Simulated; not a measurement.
# FeGe: which magnetic order is lowest

Aim: find out whether FeGe carries moments, and which collinear order costs least.

Method: PBEsol; plane-wave spin-polarised DFT, collinear, default PAW files, self-consistent single point.

### 1. The starting structure

Symmetry: C2/m, No. 12, monoclinic system. Conventional cell: a = 11.647 Å, b = 3.966 Å, c = 4.895 Å, α = 90.00°, β = 104.13°, γ = 90.00°. Fe has 4 Fe at 2.45 to 2.62 Å and 6 Ge at 2.46 to 2.47 Å nearest. Fe has 6 Ge at 2.42 to 2.45 Å and 4 Fe at 2.45 to 2.64 Å nearest. Nearest to Fe lie 6 Ge at 2.43 to 2.68 Å and 4 Fe at 2.47 to 2.64 Å. Nearest to Ge lie 6 Fe at 2.42 to 2.68 Å and 2 Ge at 2.68 Å. Nearest to Ge lie 6 Fe at 2.45 to 2.52 Å. Farther neighbours are not listed.

### 2. Order 1, typed as ferro ++++

A self-consistent run from these starting moments shows which magnetic state they lead to.

All moments start parallel, the simplest order.

input.yaml reads:

```yaml
crystal:
  lattice:
    - [5.8235100157, -1.9831577966, 0.0]
    - [5.8235100157, 1.9831577966, 0.0]
    - [-1.1951642388, 0.0, 4.746852323]
  atoms:
    - { symbol: Fe, position: [0.0, 0.0, 0.0], spin: 2.8 }
    - { symbol: Fe, position: [0.0, 0.0, 0.5], spin: 2.8 }
    - { symbol: Fe, position: [0.794095, 0.794095, 0.6356799], spin: 2.8 }
    - { symbol: Fe, position: [0.205905, 0.205905, 0.3643201], spin: 2.8 }
    - { symbol: Ge, position: [0.18771449, 0.18771449, 0.84894649] }
    - { symbol: Ge, position: [0.81228551, 0.81228551, 0.15105351] }
    - { symbol: Ge, position: [0.4312626, 0.4312626, 0.70739062] }
    - { symbol: Ge, position: [0.5687374, 0.5687374, 0.29260938] }
magnetization:
  spin_polarized: true
kpoints:
  mp_grid: { grid: [10, 10, 8] }
hamiltonian:
  xc: pbesol
scf:
  occupations: { method: fermi_dirac, width: 0.1 }
  lower_state_search: "off"
checkpoint:
  write: ground.run
  compress: false
  write_wavefunctions: false
  write_every: 100000
output:
  write_density: true
  write_potential: true
  elf: true
  volumetric_format: npy
```

The run is started by

```sh
$ dft run input.yaml --threads 4 --pin off --max-ram 15360MiB --backend cpu --events-out ev --progress --plain --runs-dir out
```

Numbers of over 12 decimals in the logs are rounded to 6 here.

What it wrote:

```text
Engine: dft, aarch64-unknown-linux-gnu
Pseudopotentials: kind: paw
Pseudopotential: Fe, paw, valence charge 16, recommended cutoff 420 eV (normal), Fe.paw
Pseudopotential: Ge, paw, valence charge 14, recommended cutoff 420 eV (normal), Ge.paw
Functional definition: PBEsol
  exchange = pbesol_x
  correlation = pbesol_c
Crystal: 8 atoms, lattice volume = 109.642 Å³
Basis set: ecut = 420 eV, 2169 PW (Γ)
Bands: 79, of which v1, the nominal top of the filled ones, is band 60 counted from 1 (59 counted from 0)
Symmetry: 4 space group operations
Space group: C2/m (ITA 12), of the structure as read, at distance tolerance 4.8e-5 Å
Magnetic group: BNS 12.58 (UNI 65), of the structure as read, at distance tolerance 4.8e-5 Å
k-points: 227 of 800
Non-local potential: Fe, projectors of the file, l = 0: 3, l = 1: 2, l = 2: 3, l = 3: 1
Non-local potential: Ge, projectors of the file, l = 0: 2, l = 1: 2, l = 2: 3, l = 3: 1
PAW form: soft (Blöchl's): semilocal exchange-correlation on the pseudo side does not see the compensation charge
PAW frozen core: Fe, regenerated for the run's functional, and the local potential with it (the file was generated under x = pbe(κ = 0.804, μ = 0.219515), c = pbe(β = 0.066725))
PAW frozen core: Ge, regenerated for the run's functional, and the local potential with it (the file was generated under x = pbe(κ = 0.804, μ = 0.219515), c = pbe(β = 0.066725))
PAW one-centre angular grid: Fe, 590 points (default); XC on 64 Gauss nodes
PAW one-centre angular grid: Ge, 590 points (default); XC on 64 Gauss nodes
Initial density: superposition of atomic densities (chi_scale 0.1, normalization cell)
Starting moments: Σ|m| = 11.2 μB on 4 of 8 sites
Initial wavefunctions: pseudopotential atomic-orbital guess
Functional: x = pbesol(κ = 0.804, μ = 0.123457), c = pbesol(β = 0.046)
SCF iter   1: F=—  HF=-34812.615327 eV  |F-HF|=—  |Δ(HF+E_count)|=         —  Δρ=9.03e-2 (↑3.91e-2 ↓9.03e-2)  dr2=1.45e1  dr2_m=3.32e0  M=6.967 μB ∫|m|=7.774 μB  β_m=0.30  ethr=3.10e-3  ⟨swp⟩=5.5  Hψ=116243  notcnv=0  defer=601
preconditioner: auto → Kerker (q_TF=auto, 2.770 Å⁻¹)  [metal: Δε(μ)=0.001 eV  Ē_g=17.114 eV  σ=0.100 eV  W_gap=0.00  n_scr=36 (ndim 8)  ℏωp=33.3 eV  f_vac=0.000  D(μ)=5.92/eV (n_scr^D=50)]
spin=Collinear: Kerker preconditioning applied to the charge; magnetization (m = ρ↑ − ρ↓) channel mixes plain (no charge-response kernel on spin).
SCF iter   2: F=—  HF=-34811.597138 eV  |F-HF|=—  |Δ(HF+E_count)|=    1.02e0  Δρ=5.57e-2 (↑5.57e-2 ↓4.30e-2)  dr2=5.39e0  dr2_m=1.46e0  M=7.178 μB ∫|m|=7.979 μB  β_m=0.30  ethr=3.10e-3  ⟨swp⟩=2.4  Hψ=52989  notcnv=0  defer=2616
SCF iter   3: F=—  HF=-34811.520132 eV  |F-HF|=—  |Δ(HF+E_count)|=   7.70e-2  Δρ=5.75e-2 (↑4.31e-2 ↓5.75e-2)  dr2=8.25e0  dr2_m=1.32e0  M=6.790 μB ∫|m|=7.715 μB  β_m=0.30  ethr=3.10e-3  ⟨swp⟩=2.1  Hψ=46631  notcnv=0  defer=2529
SCF iter   4: F=—  HF=-34811.045904 eV  |F-HF|=—  |Δ(HF+E_count)|=   4.74e-1  Δρ=3.37e-2 (↑3.02e-2 ↓3.37e-2)  dr2=2.79e0  dr2_m=5.60e-1  M=6.790 μB ∫|m|=7.674 μB  β_m=0.30  ethr=3.10e-3  ⟨swp⟩=2.0  Hψ=43624  notcnv=0  defer=2408
SCF iter   5: F=—  HF=-34810.805876 eV  |F-HF|=—  |Δ(HF+E_count)|=   2.40e-1  Δρ=3.66e-2 (↑2.56e-2 ↓3.66e-2)  dr2=3.36e0  dr2_m=3.44e-1  M=6.750 μB ∫|m|=7.670 μB  β_m=0.30  ethr=2.32e-3  ⟨swp⟩=2.1  Hψ=47660  notcnv=0  defer=2429
SCF iter   6: F=—  HF=-34810.711509 eV  |F-HF|=—  |Δ(HF+E_count)|=   9.44e-2  Δρ=1.40e-2 (↑1.40e-2 ↓1.22e-2)  dr2=7.19e-2  dr2_m=1.56e-1  M=6.703 μB ∫|m|=7.629 μB  β_m=0.30  ethr=2.32e-3  ⟨swp⟩=2.1  Hψ=41850  notcnv=0  defer=2333
SCF iter   7: F=—  HF=-34810.714490 eV  |F-HF|=—  |Δ(HF+E_count)|=   2.98e-3  Δρ=1.36e-2 (↑9.85e-3 ↓1.36e-2)  dr2=4.21e-2  dr2_m=1.35e-1  M=6.555 μB ∫|m|=7.495 μB  β_m=0.30  ethr=5.99e-5  ⟨swp⟩=2.1  Hψ=51503  notcnv=0  defer=2307
SCF iter   8: F=—  HF=-34810.724813 eV  |F-HF|=—  |Δ(HF+E_count)|=   1.03e-2  Δρ=1.04e-2 (↑9.53e-3 ↓1.04e-2)  dr2=3.91e-3  dr2_m=9.92e-2  M=6.478 μB ∫|m|=7.419 μB  β_m=0.30  ethr=3.51e-5  ⟨swp⟩=2.5  Hψ=49561  notcnv=0  defer=2292
SCF iter   9: F=—  HF=-34810.733787 eV  |F-HF|=—  |Δ(HF+E_count)|=   8.97e-3  Δρ=9.77e-3 (↑8.39e-3 ↓9.77e-3)  dr2=5.72e-3  dr2_m=8.20e-2  M=6.385 μB ∫|m|=7.328 μB  β_m=0.30  ethr=3.26e-6  ⟨swp⟩=2.0  Hψ=48298  notcnv=0  defer=2289
SCF iter  10: F=—  HF=-34810.741403 eV  |F-HF|=—  |Δ(HF+E_count)|=   7.62e-3  Δρ=7.91e-3 (↑7.91e-3 ↓7.89e-3)  dr2=7.71e-4  dr2_m=6.25e-2  M=6.318 μB ∫|m|=7.257 μB  β_m=0.30  ethr=3.26e-6  ⟨swp⟩=2.7  Hψ=60832  notcnv=0  defer=2289
[...]
spin-set hold released at iteration 14 (site moments contracting): the magnetisation degrees of freedom join the quasi-Newton model from the next iteration; the mixer history was flushed
[...]
SCF iter  26: F=—  HF=-34810.772170 eV  |F-HF|=—  |Δ(HF+E_count)|=   3.71e-7  Δρ=3.74e-5 (↑1.78e-5 ↓3.74e-5)  dr2=4.09e-6  dr2_m=1.42e-7  M=5.744 μB ∫|m|=6.575 μB  β_m=0.78  ethr=4.21e-9  ⟨swp⟩=2.0  Hψ=53472  notcnv=0  defer=2249
SCF iter  27: F=—  HF=-34810.772170 eV  |F-HF|=—  |Δ(HF+E_count)|=   7.54e-8  Δρ=2.41e-5 (↑9.37e-6 ↓2.41e-5)  dr2=1.51e-6  dr2_m=6.25e-8  M=5.744 μB ∫|m|=6.575 μB  β_m=0.65  ethr=3.41e-9  ⟨swp⟩=1.0  Hψ=33620  notcnv=0  defer=2249
SCF iter  28: F=—  HF=-34810.772170 eV  |F-HF|=—  |Δ(HF+E_count)|=   3.81e-8  Δρ=1.44e-5 (↑7.81e-6 ↓1.44e-5)  dr2=5.45e-7  dr2_m=2.31e-8  M=5.744 μB ∫|m|=6.575 μB  β_m=0.57  ethr=1.26e-9  ⟨swp⟩=1.1  Hψ=33728  notcnv=0  defer=2249
iter 29 met the thresholds in force, and the SCF goes on: an eigenvalue changes by 1.09 meV, over its tolerance of 0.50 meV (output.eigenvalues, Limitations)
SCF iter  29: F=-34810.772170 eV  HF=-34810.772170 eV  |F-HF|=3.48e-8  |Δ(HF+E_count)|=   1.52e-8  Δρ=3.35e-6 (↑2.46e-6 ↓3.35e-6)  dr2=3.71e-8  dr2_m=1.58e-9  M=5.744 μB ∫|m|=6.575 μB  β_m=0.73  ethr=8.33e-11  ⟨swp⟩=7.4  Hψ=104650  notcnv=0
iter 30 met the thresholds in force, and the SCF goes on: an eigenvalue changes by 0.65 meV, over its tolerance of 0.50 meV (output.eigenvalues, Limitations)
SCF iter  30: F=-34810.772170 eV  HF=-34810.772170 eV  |F-HF|=1.02e-8  |Δ(HF+E_count)|=  7.28e-11  Δρ=1.91e-6 (↑1.14e-6 ↓1.91e-6)  dr2=1.04e-8  dr2_m=2.11e-10  M=5.744 μB ∫|m|=6.575 μB  β_m=1.00  ethr=3.09e-11  ⟨swp⟩=1.0  Hψ=71297  notcnv=0
Mixer restart at iter 30: flushing history
SCF iter  31: F=-34810.772166 eV  HF=-34810.772170 eV  |F-HF|=4.79e-6  |Δ(HF+E_count)|=   1.93e-7  Δρ=4.02e-5 (↑2.09e-5 ↓4.02e-5)  dr2=4.93e-6  dr2_m=1.02e-7  M=5.744 μB ∫|m|=6.575 μB  β_m=1.00  ethr=8.66e-12  ⟨swp⟩=3.0  Hψ=65964  notcnv=0  κ⁻¹=1.0e0(r=1)
SCF iter  32: F=-34810.772170 eV  HF=-34810.772170 eV  |F-HF|=9.15e-8  |Δ(HF+E_count)|=   1.85e-7  Δρ=5.06e-6 (↑4.05e-6 ↓5.06e-6)  dr2=9.50e-8  dr2_m=6.98e-10  M=5.744 μB ∫|m|=6.575 μB  ethr=8.66e-12  ⟨swp⟩=1.0  Hψ=102162  notcnv=0
SCF 1 converged in 32 iterations: F = -34810.772170 eV  dr2 = 9.50e-8
  greatest PAW one-centre occupation: 1.002 electrons in one spin orbital (limit 2), on the Fe atom at site 3 (counted from 0), in its partial waves of l = 1
SCF converged after 32 iterations
an eigenvalue changed by more than its tolerance at an iteration that met the thresholds in force, so the SCF went on 2 times, its first undamped step at iteration 30: the last check found none over its tolerance
Magnetization: 5.7439 μB (62.8719 up, 57.1281 down)
Absolute magnetization: 6.5786 μB (∫|ρ↑−ρ↓|, with the PAW one-centre terms)
Spin contamination: 0.1675 ħ² per cell (⟨S²⟩ above its minimum at these occupations)
Per-site moments (μB) at R_I (Å): [(1.413509, 1.009594), (1.110213, 0.999745), (1.748483, 1.003475), (1.748483, 1.003475), (-0.047576, 0.999745), (-0.047576, 0.999745), (-0.046395, 1.010525), (-0.046395, 1.010525)]
Free energy (F): -34810.772170 eV
Harris-Foulkes:  -34810.772170 eV  (|F-HF|=9.15e-8)
Internal energy: -34810.574428 eV  (E = F + TS)
E sigma→0 (E₀):  -34810.673299 eV
Entropy (-TS):   -0.197743 eV (-24.718 meV/atom)
Fermi energy:    15.493335 eV
--- Per-component energies (eV) ---
  E_band       = -1261.629293
  E_kinetic    = 1866.128373
  E_local      = -17728.590941  (includes V_loc(G=0)·N_el)
  E_nonlocal   = 2559.221774
  E_hartree    = 7680.213769
  E_xc         = -773.705088
  E_vxc        = -871.963947  (∫ρ·V_xc dr)
  E_paw        = -13258.410438  (= ΣΔE_a)
  E_vpaw       = -2446.886550  (= ΣTr[D̂ρ^β])
  E_aug_tail   = 0.004597  (compensation charges beyond the density's cutoff)
  E_ewald      = -15159.825026
  E_core_change = 4.388552  (= ΣΔE_core)
  E_smearing   = -0.197743  (= −TS)
  E_closure    = -0.000000  (closes the sum)
  Σ components = -34810.772170   (vs F -34810.772170, Δ=0.00e0)
--- Band table (eV; the first three rows and the last of 454) ---
  k-point 0 ↑: bands = [... 56 lower, 14.1445, 14.1655, 14.5571, 14.5938, 15.0998, 15.5701, 15.7195, 15.7337, ... 15 higher]
  k-point 1 ↑: bands = [... 56 lower, 14.1646, 14.3398, 14.4690, 14.7234, 15.0708, 15.5492, 15.8709, 15.9942, ... 15 higher]
  k-point 2 ↑: bands = [... 56 lower, 14.1024, 14.3567, 14.3991, 14.9600, 14.9941, 15.6952, 15.8032, 16.2127, ... 15 higher]
  k-point 226 ↓: bands = [... 56 lower, 15.3277, 15.5521, 15.6973, 16.2388, 16.6635, 16.8781, 16.9539, 17.3513, ... 15 higher]
```

Wall time 2.6 min (4 threads of Arm Neoverse V2, shared host); peak memory 2.4 GiB.

Site moment by atom:

```
atom  site moment (μB)
 Fe1              1.41
 Fe2              1.11
 Fe3              1.75
 Fe4              1.75
 Ge5             -0.05
 Ge6             -0.05
 Ge7             -0.05
 Ge8             -0.05
```

The run ends ferromagnetic, with moments up to 1.75 μB.

Spin density in the ac plane of the conventional cell at fractional y = 0.000, with atoms of Fe and Ge within 0.2 Å of it.

Values in e/Å³, 7 rows by 16 columns, each cell a mean:
```
0.7 0.0 0.0 0.0 0.0 0.0 0.0 0.0 0.0 0.0 0.0 0.0 0.0 0.0 0.0 0.7
0.0 0.0 0.0 0.0 0.0 0.0 0.0 0.0 0.0 0.0 0.0 0.0 0.3 0.4 0.0 0.0
0.3 0.0 0.0 0.0 0.0 0.0 0.0 0.0 0.0 0.0 0.0 0.1 2.1 1.0 0.0 0.2
1.2 0.0 0.1 0.7 0.2 0.0 0.0 0.0 0.0 0.0 0.0 0.1 0.4 0.1 0.0 0.8
0.1 0.0 0.6 2.4 0.2 0.0 0.0 0.0 0.0 0.0 0.0 0.0 0.0 0.0 0.0 0.1
0.1 0.0 0.1 0.2 0.0 0.0 0.0 0.0 0.0 0.0 0.0 0.0 0.0 0.0 0.0 0.0
1.4 0.0 0.0 0.0 0.0 0.0 0.0 0.0 0.0 0.0 0.0 0.0 0.0 0.0 0.0 0.7
```
Columns run along a (11.6 Å), rows up along c (4.9 Å), edges of the conventional cell, whose origin can differ from the input's. Atoms in or near the plane, at fractional coordinates: Fe at (0.00, 0.00), Fe at (0.00, 0.50), Fe at (0.79, 0.64), Fe at (0.21, 0.36), Ge at (0.19, 0.85), Ge at (0.81, 0.15), Ge at (0.43, 0.71), Ge at (0.57, 0.29).

Valence density in the ac plane of the conventional cell at fractional y = 0.000, with atoms of Fe and Ge within 0.2 Å of it. It is the smooth field of the valence electrons, not physical close to the nuclei.

Values in e/Å³, 7 rows by 16 columns, each cell a mean:
```
 7  1  6 14  0  0  0  1  0  0  0  0  0  0  0  7
 0  0  7  9  0  0  9 11  0  0  0  0  3  3  0  0
 5  1  0  0  0  0  8  6  0  0  0  1 18  9  0  2
16  1  1  6  1  0  0  0  0  1  0  0  3  1  0 11
 1  0  5 20  2  0  0  0  5 18  1  0  0  1  0  2
 1  0  1  2  0  0  0  0  4  7  0  0  8 16  1  1
14  1  0  1  0  0  0  0  0  0  0  0  5  6  0  7
```
Columns run along a (11.6 Å), rows up along c (4.9 Å), edges of the conventional cell, whose origin can differ from the input's. Atoms in or near the plane, at fractional coordinates: Fe at (0.00, 0.00), Fe at (0.00, 0.50), Fe at (0.79, 0.64), Fe at (0.21, 0.36), Ge at (0.19, 0.85), Ge at (0.81, 0.15), Ge at (0.43, 0.71), Ge at (0.57, 0.29).

ELF in the ac plane of the conventional cell at fractional y = 0.000, with atoms of Fe and Ge within 0.2 Å of it. It is the smooth field of the valence electrons, not physical close to the nuclei.

Values, 7 rows by 16 columns, each cell a mean:
```
0.45 0.36 0.26 0.12 0.31 0.18 0.29 0.38 0.36 0.12 0.08 0.34 0.41 0.39 0.29 0.45
0.28 0.46 0.22 0.20 0.36 0.32 0.18 0.14 0.31 0.10 0.10 0.22 0.33 0.31 0.24 0.24
0.39 0.30 0.43 0.34 0.31 0.39 0.16 0.22 0.36 0.19 0.18 0.23 0.69 0.50 0.24 0.29
0.63 0.25 0.29 0.43 0.24 0.32 0.31 0.40 0.42 0.31 0.36 0.23 0.31 0.29 0.27 0.53
0.28 0.26 0.38 0.72 0.28 0.16 0.13 0.31 0.23 0.08 0.34 0.36 0.37 0.40 0.37 0.29
0.25 0.25 0.25 0.29 0.26 0.13 0.06 0.28 0.23 0.19 0.30 0.33 0.20 0.11 0.45 0.31
0.61 0.27 0.44 0.42 0.39 0.11 0.11 0.34 0.41 0.30 0.14 0.29 0.22 0.26 0.37 0.44
```
Columns run along a (11.6 Å), rows up along c (4.9 Å), edges of the conventional cell, whose origin can differ from the input's. Atoms in or near the plane, at fractional coordinates: Fe at (0.00, 0.00), Fe at (0.00, 0.50), Fe at (0.79, 0.64), Fe at (0.21, 0.36), Ge at (0.19, 0.85), Ge at (0.81, 0.15), Ge at (0.43, 0.71), Ge at (0.57, 0.29).

(Continued in part 2 of 2.)

[Logs and program files are shortened in this print: banners, set-up blocks, solver, clock and traceback lines can be left out without a mark of their own.]

[Logs are printed without paths, hosts, clocks, repeated set-up lines and the standing remarks that a program may print on its own settings, such as how far it seeks lower states.]

[Hosts, paths, dates, database ids (printed as entryN), source tags and the programs' standing remarks are cut or masked in the printed files.]

[Where a cell is said to come from a database of computed structures, the database is the Materials Project.]
